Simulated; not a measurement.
## GaN (F-43m): C_Ga, q = 0

Aim: the structure, spin and electronic states of C_Ga in GaN (F-43m) with charge 0. The model is a cell of 54 host atoms with 1 Ga taken out and 1 C put in.

Calculated with an electronic-structure code; plane-wave PAW DFT, r2SCAN; relaxation and single points of a defect supercell.

**1. The starting structure**

The cell holds 54 atoms: 26 Ga, 27 N and 1 C. Its edges and angles: a = 9.542 Å, b = 9.542 Å, c = 9.542 Å, α = 60.0°, β = 60.0°, γ = 60.0°. It derives from GaN (space group F-43m). Nearest the centre at fractional (0.333, 0.667, 0.667): C35 at 0.00 Å, N30 at 1.95 Å, N18 at 1.95 Å, N34 at 1.95 Å, N36 at 1.95 Å, Ga33 at 3.18 Å, Ga17 at 3.18 Å, Ga29 at 3.18 Å.

Coordinates:

```xyz
54
Lattice="0.0000 6.7473 6.7473 6.7473 0.0000 6.7473 6.7473 6.7473 0.0000" Properties=species:S:1:pos:R:3 pbc="T T T"
Ga    0.0000    0.0000    0.0000
N     1.1245    1.1245    1.1245
Ga    2.2491    2.2491    0.0000
N     3.3736    3.3736    1.1245
Ga    4.4982    4.4982    0.0000
N     5.6227    5.6227    1.1245
Ga    2.2491    0.0000    2.2491
N     3.3736    1.1245    3.3736
Ga    4.4982    2.2491    2.2491
N     5.6227    3.3736    3.3736
Ga    6.7473    4.4982    2.2491
N     7.8718    5.6227    3.3736
Ga    4.4982    0.0000    4.4982
N     5.6227    1.1245    5.6227
Ga    6.7473    2.2491    4.4982
N     7.8718    3.3736    5.6227
Ga    8.9964    4.4982    4.4982
N    10.1209    5.6227    5.6227
Ga    0.0000    2.2491    2.2491
N     1.1245    3.3736    3.3736
Ga    2.2491    4.4982    2.2491
N     3.3736    5.6227    3.3736
Ga    4.4982    6.7473    2.2491
N     5.6227    7.8718    3.3736
Ga    2.2491    2.2491    4.4982
N     3.3736    3.3736    5.6227
Ga    4.4982    4.4982    4.4982
N     5.6227    5.6227    5.6227
Ga    6.7473    6.7473    4.4982
N     7.8718    7.8718    5.6227
Ga    4.4982    2.2491    6.7473
N     5.6227    3.3736    7.8718
Ga    6.7473    4.4982    6.7473
N     7.8718    5.6227    7.8718
C     8.9964    6.7473    6.7473
N    10.1209    7.8718    7.8718
Ga    0.0000    4.4982    4.4982
N     1.1245    5.6227    5.6227
Ga    2.2491    6.7473    4.4982
N     3.3736    7.8718    5.6227
Ga    4.4982    8.9964    4.4982
N     5.6227   10.1209    5.6227
Ga    2.2491    4.4982    6.7473
N     3.3736    5.6227    7.8718
Ga    4.4982    6.7473    6.7473
N     5.6227    7.8718    7.8718
Ga    6.7473    8.9964    6.7473
N     7.8718   10.1209    7.8718
Ga    4.4982    4.4982    8.9964
N     5.6227    5.6227   10.1209
Ga    6.7473    6.7473    8.9964
N     7.8718    7.8718   10.1209
Ga    8.9964    8.9964    8.9964
N    10.1209   10.1209   10.1209
```

The host's dielectric constants go in as inputs: 6.00 for the electrons alone, 10.56 with the ions, computed on the host (DFPT, PBEsol, on the r2SCAN cell), and a cell off the functional's own equilibrium shifts the ionic part.

The cell's shortest repeat is 9.5 Å.

The total moment is held at 1 μB.

**2. Geometry, r2SCAN**

Random displacements of about 0.05 Å break the site symmetry at the start, so that the relaxation can reach a distorted minimum if there is one. Forces are taken on a 2×2×2 shifted mesh. The electron count is odd, so at least one spin is unpaired; this run locks the moment at 1 μB.

Input file q0_M1.relax/input.yaml:

```yaml
crystal:
  lattice:
    - [0.0, 2.24909694, 2.24909694]
    - [2.24909694, 0.0, 2.24909694]
    - [2.24909694, 2.24909694, 0.0]
  atoms:
    - { symbol: Ga, position: [0.0, 0.0, 0.0] }
    - { symbol: "N", position: [0.25, 0.25, 0.25] }
  supercell: [3, 3, 3]
  defects: [{ substitution: { at: 34, symbol: C } }]
basis:
  ecutwfc: 500
  xc_grid: 2
hamiltonian:
  xc: r2scan
  pseudopotentials: { kind: paw, paw: { folder: soft_1 } }
kpoints:
  mp_grid: { grid: [2, 2, 2], shift: [0.5, 0.5, 0.5] }
magnetization:
  spin_polarized: true
  initial_magnetization: 1
  spin_locking: { lock_magnetization: hard }
scf:
  occupations: { method: fixed }
  max_iter: 60
output:
  forces: true
  charged_corrections: { epsilon: 6.0, static_epsilon: 10.56 }
relax:
  f_tol: 0.02
  max_steps: 80
  random_displacement: { amplitude: 0.05, seed: 2834 }
checkpoint:
  write: "../q0_M1.relax.run"
  compress: false
  write_wavefunctions: true
  write_every: 100000
```

Command:

```sh
> dft run input.yaml --threads 4 --pin off --max-ram 7536MiB --backend cpu --events-out ev --progress --plain --runs-dir out
```

Numbers of over 12 decimals in the logs are rounded to 6 here.

Log:

```text
[... repeated set-up lines and file paths are left out, and long positions are rounded to six places ...]
Warning: This run holds its total moment fixed (magnetization.spin_locking.lock_magnetization: hard) and mixes its density by anderson or broyden (scf.mixing.algorithm, typed or taken by auto). [...]
Engine: dft, aarch64-unknown-linux-gnu
Pseudopotentials: kind: paw
Pseudopotential: Ga, paw, valence charge 13, recommended cutoff 500 eV (meta_gga), soft_1/Ga.paw
Pseudopotential: N, paw, valence charge 5, recommended cutoff 500 eV (meta_gga), soft_1/N.paw
Pseudopotential: C, paw, valence charge 4, recommended cutoff 500 eV (meta_gga), soft_1/C.paw
Functional definition: r2SCAN
  parameter k0 = 0.174
  parameter k1 = 0.065
  parameter a1 = 4.9479
  exchange = r2scan_x(k0 = k0, k1 = k1, a1 = a1)
  correlation = r2scan_c
Crystal: 54 atoms, lattice volume = 614.353 Å³
Basis set: ecut = 500 eV, 15593 PW (Γ), exchange–correlation on 144×144×144 points (8 copies of the dense FFT grid, shifted against one another)
Bands: 293, of which v1, the nominal top of the filled ones, is band 239 counted from 1 (238 counted from 0)
Symmetry: 1 space group operations
k-points: 4 of 8 (time reversal used)
Non-local potential: Ga, projectors of the file, l = 0: 2, l = 1: 2, l = 2: 3, l = 3: 1
Non-local potential: N, projectors of the file, l = 0: 2, l = 1: 2, l = 2: 1
Non-local potential: C, projectors of the file, l = 0: 2, l = 1: 2, l = 2: 1
PAW form: soft (Blöchl's): semilocal exchange-correlation on the pseudo side does not see the compensation charge
PAW frozen core: Ga, regenerated for the run's functional (the file was generated under x = pbe(κ = 0.804, μ = 0.219515), c = pbe(β = 0.066725))
PAW frozen core: N, regenerated for the run's functional (the file was generated under x = pbe(κ = 0.804, μ = 0.219515), c = pbe(β = 0.066725))
PAW frozen core: C, regenerated for the run's functional (the file was generated under x = pbe(κ = 0.804, μ = 0.219515), c = pbe(β = 0.066725))
PAW one-centre angular grid: Ga, 590 points (default); XC on 160 Gauss nodes
PAW one-centre angular grid: N, 302 points (default); XC on 160 Gauss nodes
PAW one-centre angular grid: C, 302 points (default); XC on 219 of its mesh's 2255 points in the sphere
Initial density: superposition of atomic densities (chi_scale 0.1, normalization cell, long waves kept (reshape's long-wave potential 0.23 eV rms))
Starting moments: Σ|m| = 1 μB on 54 of 54 sites
Initial wavefunctions: pseudopotential atomic-orbital guess
Functional: x = r2scan, c = r2scan; τ floored in thin density (d = 2e-4 eV/Å³)
SCF iter   1: F=—  HF=-109228.606242 eV  |F-HF|=—  |Δ(HF+E_count)|=         —  Δρ=6.01e-2 (↑5.71e-2 ↓6.01e-2)  dr2=7.59e1  dr2_τ=1.94e0  dr2_m=7.58e-2  M=1.000 μB ∫|m|=1.008 μB  β_m=1.20  ethr=3.10e-3  ⟨swp⟩=4.0  Hψ=6160  notcnv=0  defer=394
preconditioner: auto → Resta (q_TF=auto, 2.616 Å⁻¹)  ε∞=4.4  [insulator: Δε(μ)=0.086 eV  Ē_g=17.733 eV  n_scr=168 (ndim 8)  ℏωp=32.7 eV  f_vac=0.000  ε∞_Penn≈4.4]
spin=Collinear: Resta preconditioning applied to the charge; magnetization (m = ρ↑ − ρ↓) channel mixes plain (no charge-response kernel on spin).
SCF iter   2: F=—  HF=-109216.278400 eV  |F-HF|=—  |Δ(HF+E_count)|=    1.23e1  Δρ=3.69e-2 (↑3.69e-2 ↓3.64e-2)  dr2=2.47e1  dr2_τ=1.09e-1  dr2_m=1.82e-2  M=1.000 μB ∫|m|=1.131 μB  β_m=1.20  ethr=3.10e-3  ⟨swp⟩=2.0  Hψ=4466  notcnv=0  defer=406  κ⁻¹=1.0e0(r=1)
SCF iter   3: F=—  HF=-109214.131604 eV  |F-HF|=—  |Δ(HF+E_count)|=    2.15e0  Δρ=1.81e-2 (↑1.75e-2 ↓1.81e-2)  dr2=4.31e0  dr2_τ=2.32e-2  dr2_m=7.30e-3  M=1.000 μB ∫|m|=1.235 μB  β_m=1.20  ethr=3.10e-3  ⟨swp⟩=2.5  Hψ=3195  notcnv=0  defer=407  κ⁻¹=6.5e-2(r=2)
SCF iter   4: F=—  HF=-109214.053816 eV  |F-HF|=—  |Δ(HF+E_count)|=   7.78e-2  Δρ=9.75e-3 (↑9.75e-3 ↓9.59e-3)  dr2=1.33e0  dr2_τ=1.18e-2  dr2_m=8.70e-4  M=1.000 μB ∫|m|=1.173 μB  β_m=1.20  ethr=9.03e-4  ⟨swp⟩=2.0  Hψ=2578  notcnv=0  defer=416  κ⁻¹=1.4e-2(r=3)
SCF iter   5: F=—  HF=-109213.969734 eV  |F-HF|=—  |Δ(HF+E_count)|=   8.41e-2  Δρ=2.56e-3 (↑2.56e-3 ↓2.45e-3)  dr2=1.02e-1  dr2_τ=9.02e-4  dr2_m=9.02e-4  M=1.000 μB ∫|m|=1.170 μB  β_m=1.20  ethr=2.80e-4  ⟨swp⟩=2.5  Hψ=2309  notcnv=0  defer=419  κ⁻¹=9.8e-4(r=4)
SCF iter   6: F=—  HF=-109214.002551 eV  |F-HF|=—  |Δ(HF+E_count)|=   3.28e-2  Δρ=1.84e-3 (↑1.67e-3 ↓1.84e-3)  dr2=3.51e-2  dr2_τ=2.42e-4  dr2_m=1.64e-4  M=1.000 μB ∫|m|=1.181 μB  β_m=1.20  ethr=2.14e-5  ⟨swp⟩=2.5  Hψ=3159  notcnv=0  defer=420  κ⁻¹=4.1e-4(r=5)
SCF iter   7: F=—  HF=-109214.023878 eV  |F-HF|=—  |Δ(HF+E_count)|=   2.13e-2  Δρ=1.06e-3 (↑1.06e-3 ↓9.69e-4)  dr2=1.10e-2  dr2_τ=6.53e-5  dr2_m=8.36e-5  M=1.000 μB ∫|m|=1.180 μB  β_m=1.20  ethr=7.35e-6  ⟨swp⟩=3.5  Hψ=3851  notcnv=0  defer=420  κ⁻¹=8.2e-5(r=6)
SCF iter   8: F=—  HF=-109214.029128 eV  |F-HF|=—  |Δ(HF+E_count)|=   5.25e-3  Δρ=2.81e-4 (↑2.43e-4 ↓2.81e-4)  dr2=9.28e-4  dr2_τ=7.09e-6  dr2_m=5.02e-5  M=1.000 μB ∫|m|=1.174 μB  β_m=1.20  ethr=2.30e-6  ⟨swp⟩=2.0  Hψ=3678  notcnv=0  defer=420  κ⁻¹=2.3e-5(r=7)
SCF iter   9: F=—  HF=-109214.029074 eV  |F-HF|=—  |Δ(HF+E_count)|=   5.46e-5  Δρ=1.16e-4 (↑1.16e-4 ↓1.15e-4)  dr2=1.67e-4  dr2_τ=1.60e-6  dr2_m=1.83e-6  M=1.000 μB ∫|m|=1.177 μB  β_m=1.20  ethr=1.95e-7  ⟨swp⟩=2.0  Hψ=4129  notcnv=0  defer=401  κ⁻¹=4.9e-6(r=8)
SCF iter  10: F=—  HF=-109214.029288 eV  |F-HF|=—  |Δ(HF+E_count)|=   2.15e-4  Δρ=6.25e-5 (↑6.25e-5 ↓5.95e-5)  dr2=3.05e-5  dr2_τ=4.25e-7  dr2_m=1.01e-6  M=1.000 μB ∫|m|=1.177 μB  β_m=1.20  ethr=3.49e-8  ⟨swp⟩=2.0  Hψ=3843  notcnv=0  defer=407  κ⁻¹=1.5e-6(r=8)
SCF iter  11: F=—  HF=-109214.029391 eV  |F-HF|=—  |Δ(HF+E_count)|=   1.03e-4  Δρ=3.57e-5 (↑3.38e-5 ↓3.57e-5)  dr2=9.97e-6  dr2_τ=1.24e-7  dr2_m=1.82e-7  M=1.000 μB ∫|m|=1.177 μB  β_m=1.20  ethr=2.10e-9  ⟨swp⟩=4.0  Hψ=6620  notcnv=0  κ⁻¹=2.4e-6(r=8)
SCF iter  12: F=-109214.029434 eV  HF=-109214.029426 eV  |F-HF|=8.54e-6  |Δ(HF+E_count)|=   3.49e-5  Δρ=1.97e-5 (↑1.97e-5 ↓1.93e-5)  dr2=3.61e-6  dr2_τ=3.78e-8  dr2_m=3.73e-8  M=1.000 μB ∫|m|=1.177 μB  ethr=2.09e-9  ⟨swp⟩=3.0  Hψ=6192  notcnv=0
SCF 1 converged in 12 iterations: F = -109214.029434 eV  dr2 = 3.61e-6
  greatest PAW one-centre occupation: 0.994 electrons in one spin orbital (limit 2), on the Ga atom at site 20 (counted from 0), in its partial waves of l = 2
relax step   1: F+E_penalty+E_count = -109214.02943425 eV  Δ(F+E_penalty+E_count) = +0.000e0 eV  max|allowed force component| = 1.559e0 eV/Å  Δτ_max = 0.0000 Å  (12 SCF iters, dr2 threshold 1.00e-5 eV, accepted)
[... the SCF cycles and remarks between the steps are left out from here to the last step ...]
[...]
relax step   6: F+E_penalty+E_count = -109216.82042504 eV  Δ(F+E_penalty+E_count) = -7.323e-2 eV  max|allowed force component| = 5.821e-2 eV/Å  Δτ_max = 0.0439 Å  (6 SCF iters, dr2 threshold 9.06e-5 eV, accepted)
relax step   7: F+E_penalty+E_count = -109216.82043402 eV  Δ(F+E_penalty+E_count) = -8.980e-6 eV  max|allowed force component| = 5.873e-2 eV/Å  Δτ_max = 0.0000 Å  (6 SCF iters, accepted)
SCF iter   1: F=—  HF=-109216.820841 eV  |F-HF|=—  |Δ(HF+E_count)|=         —  Δρ=3.07e-4 (↑2.94e-4 ↓3.07e-4)  dr2=9.84e-4  dr2_τ=7.17e-4  dr2_m=5.78e-6  M=1.000 μB ∫|m|=1.114 μB  β_m=1.20  ethr=2.42e-6  ⟨swp⟩=4.8  Hψ=5285  notcnv=0  defer=420
SCF iter   2: F=—  HF=-109216.821596 eV  |F-HF|=—  |Δ(HF+E_count)|=   7.55e-4  Δρ=2.13e-4 (↑2.13e-4 ↓2.10e-4)  dr2=4.33e-4  dr2_τ=2.07e-6  dr2_m=2.14e-7  M=1.000 μB ∫|m|=1.114 μB  β_m=1.20  ethr=2.06e-7  ⟨swp⟩=2.0  Hψ=4469  notcnv=0  defer=419  κ⁻¹=1.0e0(r=1)
SCF iter   3: F=—  HF=-109216.821571 eV  |F-HF|=—  |Δ(HF+E_count)|=   2.43e-5  Δρ=1.17e-4 (↑1.14e-4 ↓1.17e-4)  dr2=1.35e-4  dr2_τ=7.50e-7  dr2_m=7.11e-8  M=1.000 μB ∫|m|=1.113 μB  β_m=1.20  ethr=9.08e-8  ⟨swp⟩=2.1  Hψ=2825  notcnv=0  defer=382  κ⁻¹=1.0e-1(r=2)
SCF iter   4: F=—  HF=-109216.821574 eV  |F-HF|=—  |Δ(HF+E_count)|=   2.97e-6  Δρ=3.04e-5 (↑3.04e-5 ↓2.98e-5)  dr2=1.83e-5  dr2_τ=1.20e-7  dr2_m=2.28e-8  M=1.000 μB ∫|m|=1.113 μB  β_m=1.20  ethr=2.84e-8  ⟨swp⟩=2.0  Hψ=3746  notcnv=0  defer=382  κ⁻¹=6.8e-3(r=3)
SCF iter   5: F=—  HF=-109216.821533 eV  |F-HF|=—  |Δ(HF+E_count)|=   4.17e-5  Δρ=1.52e-5 (↑1.52e-5 ↓1.44e-5)  dr2=4.73e-6  dr2_τ=1.90e-8  dr2_m=1.56e-8  M=1.000 μB ∫|m|=1.113 μB  β_m=1.20  ethr=3.83e-9  ⟨swp⟩=2.0  Hψ=3870  notcnv=0  defer=382  κ⁻¹=1.1e-3(r=4)
SCF iter   6: F=—  HF=-109216.821534 eV  |F-HF|=—  |Δ(HF+E_count)|=   1.07e-6  Δρ=9.53e-6 (↑8.39e-6 ↓9.53e-6)  dr2=1.53e-6  dr2_τ=5.76e-9  dr2_m=1.15e-8  M=1.000 μB ∫|m|=1.113 μB  β_m=1.20  ethr=9.92e-10  ⟨swp⟩=2.0  Hψ=2363  notcnv=0  defer=382  κ⁻¹=4.9e-4(r=5)
SCF iter   7: F=—  HF=-109216.821534 eV  |F-HF|=—  |Δ(HF+E_count)|=   2.97e-8  Δρ=2.25e-6 (↑2.25e-6 ↓2.16e-6)  dr2=8.19e-8  dr2_τ=5.43e-10  dr2_m=4.15e-9  M=1.000 μB ∫|m|=1.113 μB  β_m=1.20  ethr=2.10e-11  ⟨swp⟩=2.9  Hψ=8178  notcnv=0  κ⁻¹=8.4e-5(r=6)
SCF iter   8: F=-109216.821534 eV  HF=-109216.821534 eV  |F-HF|=6.37e-8  |Δ(HF+E_count)|=   6.00e-8  Δρ=1.39e-6 (↑1.39e-6 ↓1.33e-6)  dr2=3.02e-8  dr2_τ=2.13e-10  dr2_m=2.14e-10  M=1.000 μB ∫|m|=1.113 μB  ethr=1.72e-11  ⟨swp⟩=3.0  Hψ=5989  notcnv=0
SCF 8 converged in 8 iterations: F = -109216.821534 eV  dr2 = 3.02e-8
relax step   8: F+E_penalty+E_count = -109216.82153385 eV  Δ(F+E_penalty+E_count) = -1.100e-3 eV  max|allowed force component| = 9.577e-3 eV/Å  Δτ_max = 0.0067 Å  (8 SCF iters, accepted)
NSCF: frozen V_eff on 4 k-points
the band table was solved once a step of the walk had ended and its energy, with any forces and stress, was formed, with the checks that follow a solve (9309 applications of the Hamiltonian). They found nothing against the state; [...]
iter 1 solved again at ethr=6.33e-12 eV; its pass at ethr=3.10e-3 eV (dr2=3.02e-8 eV) is discarded
SCF iter   1: F=—  HF=-109216.821534 eV  |F-HF|=—  |Δ(HF+E_count)|=         —  Δρ=1.39e-6 (↑1.39e-6 ↓1.33e-6)  dr2=3.02e-8  dr2_τ=2.13e-10  dr2_m=2.14e-10  M=1.000 μB ∫|m|=1.113 μB  β_m=1.20  ethr=6.33e-12  ⟨swp⟩=1.0  Hψ=6504  notcnv=0
SCF iter   2: F=-109216.821534 eV  HF=-109216.821534 eV  |F-HF|=3.61e-8  |Δ(HF+E_count)|=   3.54e-8  Δρ=1.05e-6 (↑1.03e-6 ↓1.05e-6)  dr2=1.76e-8  dr2_τ=1.11e-10  dr2_m=1.72e-11  M=1.000 μB ∫|m|=1.113 μB  ethr=6.33e-12  ⟨swp⟩=3.0  Hψ=4497  notcnv=0
SCF 9 converged in 2 iterations: F = -109216.821534 eV  dr2 = 1.76e-8
NSCF: frozen V_eff on 4 k-points
the band table was solved once a step of the walk had ended and its energy, with any forces and stress, was formed, with the checks that follow a solve (6977 applications of the Hamiltonian). They found nothing against the state; [...]
SCF converged after 2 iterations
Stability not checked: this state was not tested for a lower state beside it, because the mixer in use, unlike msr1, does not test its closes by its own steps (another_mixer; see scf.mixing.algorithm and scf.lower_state_search)
Magnetization: 1.0000 μB (239.0000 up, 238.0000 down)
Absolute magnetization: 1.0929 μB (∫|ρ↑−ρ↓|, with the PAW one-centre terms)
Spin contamination: 0.0013 ħ² per cell (⟨S²⟩ above its minimum at these occupations)
Per-site moments (μB) at R_I (Å): [(0.000131457, 0.802204), (0.00752148, 0.802236), (0.000139819, 0.802185), [... 51 left out ...]
Free energy (F): -109216.821534 eV
Harris-Foulkes:  -109216.821534 eV  (|F-HF|=3.61e-8)
Internal energy: -109216.821534 eV  (E = F + TS)
E sigma→0 (E₀):  -109216.821534 eV
Fermi energy:    12.025722 (↑ 12.313203, ↓ 9.149888) eV
--- Per-component energies (eV) ---
  E_band       = -484.163465
  E_kinetic    = 6442.674469
  E_local      = -37279.280189  (includes V_loc(G=0)·N_el)
  E_nonlocal   = -1326.258847
  E_hartree    = 23508.828449
  E_xc         = -3108.323311
  E_vxc        = -3775.623580  (∫ρ·V_xc dr)
  E_paw        = -55899.104586  (= ΣΔE_a)
  E_vpaw       = -11770.068641  (= ΣTr[D̂ρ^β])
  E_aug_tail   = 0.000509  (compensation charges beyond the density's cutoff)
  E_vtau       = 206.736879  (kinetic-family band-sum trace: ∫τ·v_τ [+ j·A + Jᵃ·Aᵃ] dr)
  E_ewald      = -41537.555306
  E_core_change = -17.802722  (= ΣΔE_core)
  E_smearing   = -0.000000  (= −TS)
  E_closure    = 0.000000  (closes the sum)
  Σ components = -109216.821534   (vs F -109216.821534, Δ=0.00e0)
--- Forces (eV/Å), atoms counted from 1 ---
  atom   1  Ga     0.00127879    -0.00023948     0.00021255
  atom   2  N      0.00070104    -0.00101296    -0.00008686
  [... 14 atoms left out ...]
  atom  17  Ga    -0.00347875    -0.00060486    -0.00164192
  atom  18  N      0.00578661    -0.00698011    -0.00415097
  [... 6 atoms left out ...]
  atom  25  Ga    -0.00615812    -0.00379338     0.00432086
  [... 3 atoms left out ...]
  atom  29  Ga     0.00176856     0.00549357     0.00390224
  atom  30  N     -0.00286148     0.00271990    -0.00600306
  [... 2 atoms left out ...]
  atom  33  Ga     0.00231575     0.00405307     0.00201108
  atom  34  N     -0.00110985    -0.00813318    -0.00200333
  atom  35  C     -0.00365134     0.00139145     0.00270972
  atom  36  N      0.00709757     0.00188708     0.00093982
  [... 10 atoms left out ...]
  atom  47  Ga    -0.00022765    -0.00134849     0.00251726
  [... 7 atoms left out ...]
  max |Σ_I F_I| component: 2.81e-3 eV/Å
--- Band table (eV; the first three rows and the last of 8) ---
  k-point 0 ↑: bands = ["-9.1970", "-7.2910", "-6.8934", "-6.7572", [... 285 left out ...] "18.6522", "18.6703", "18.6718", "19.0262"]
  k-point 1 ↑: bands = ["-9.1927", "-7.1705", "-7.0008", "-6.8721", [... 285 left out ...] "18.2791", "18.5350", "18.5363", "18.6607"]
  [... further k-points left out ...]
--- Relaxed structure (8 steps of the walk, 8 accepted, 0 SCFs on fresh bases) ---
  F+E_penalty+E_count = -109216.82153385 eV   max|allowed force component| = 9.577e-3 eV/Å
  atoms:
    - { symbol: Ga, position: [0.000101, 4.587959305789355e-5, -0.000128] }
    - { symbol: N, position: [0.083288, 0.083280, 0.083081] }
    [... 14 atoms left out ...]
    - { symbol: Ga, position: [0.007318, 0.665426, 0.665201] }
    - { symbol: N, position: [0.132049, 0.733702, 0.733530] }
    [... 6 atoms left out ...]
    - { symbol: Ga, position: [0.332555, 0.340144, -0.005184] }
    [... 3 atoms left out ...]
    - { symbol: Ga, position: [0.332604, 0.340056, 0.665169] }
    - { symbol: N, position: [0.401013, 0.464684, 0.733554] }
    [... 2 atoms left out ...]
    - { symbol: Ga, position: [0.332650, 0.665400, 0.339795] }
    - { symbol: N, position: [0.401068, 0.733743, 0.464450] }
    - { symbol: C, position: [0.333709, 0.666408, 0.666245] }
    - { symbol: N, position: [0.401065, 0.733760, 0.733575] }
    [... 10 atoms left out ...]
    - { symbol: Ga, position: [0.662158, 0.340159, 0.665165] }
    [... 7 atoms left out ...]
```

The job ended after 17 min (4 threads of Arm Neoverse V1, shared host; peak memory 6 GiB; 64 min of CPU time).

Step by step:

| step | energy less that of the first step (eV) | largest force component (eV/Å) |
| --- | --- | --- |
| 1 | 0.0000 | 1.5593 |
| 2 | -1.1952 | 1.2119 |
| 3 | -1.9683 | 0.9147 |
| 4 | -2.5443 | 1.1975 |
| 5 | -2.7178 | 0.6004 |
| 6 | -2.7910 | 0.0582 |
| 7 | -2.7910 | 0.0587 |
| 8 | -2.7921 | 0.0096 |

The atoms that moved most (Å, from the sites as typed, ahead of the random displacement, the mean shift of all atoms taken out):

| atom | dx | dy | dz | length |
| --- | --- | --- | --- | --- |
| N18 | -0.217 | 0.218 | 0.218 | 0.377 |
| N30 | 0.217 | -0.216 | 0.217 | 0.376 |
| N34 | 0.217 | 0.217 | -0.216 | 0.375 |
| N36 | -0.216 | -0.216 | -0.216 | 0.374 |
| Ga47 | 0.040 | -0.040 | 0.014 | 0.059 |
| Ga13 | -0.040 | 0.014 | 0.040 | 0.059 |
| Ga5 | -0.040 | 0.040 | 0.014 | 0.059 |
| Ga23 | -0.040 | -0.015 | -0.040 | 0.058 |

The largest force component ends at 0.0096 eV/Å, within the tolerance of 0.02 eV/Å. The energy fell by 2.79 eV, counted from the randomly displaced start.

Neighbours of C35 at the end:

| atom | distance (Å) |
| --- | --- |
| N18 | 1.571 |
| N30 | 1.572 |
| N34 | 1.572 |
| N36 | 1.574 |
| Ga47 | 3.124 |
| Ga13 | 3.124 |
| Ga17 | 3.124 |
| Ga5 | 3.124 |
| Ga51 | 3.124 |
| Ga25 | 3.124 |
| Ga53 | 3.124 |
| Ga29 | 3.125 |
| Ga21 | 3.125 |
| Ga31 | 3.125 |
| Ga23 | 3.125 |
| Ga33 | 3.125 |

(Part 1 of 2 ends here.)

[Logs are printed without paths, hosts, clocks, repeated set-up lines and the standing remarks that a program may print on its own settings, such as how far it seeks lower states.]

[Hosts, paths, dates, database ids (printed as entryN), source tags and the programs' standing remarks are cut or masked in the printed files.]

[A defect's name tells the site on which it was built; relaxed atoms can leave that site.]

[For some hosts the program warned that the k-mesh of the response run may be too coarse for force constants and the static dielectric constant; such warnings are not shown here.]
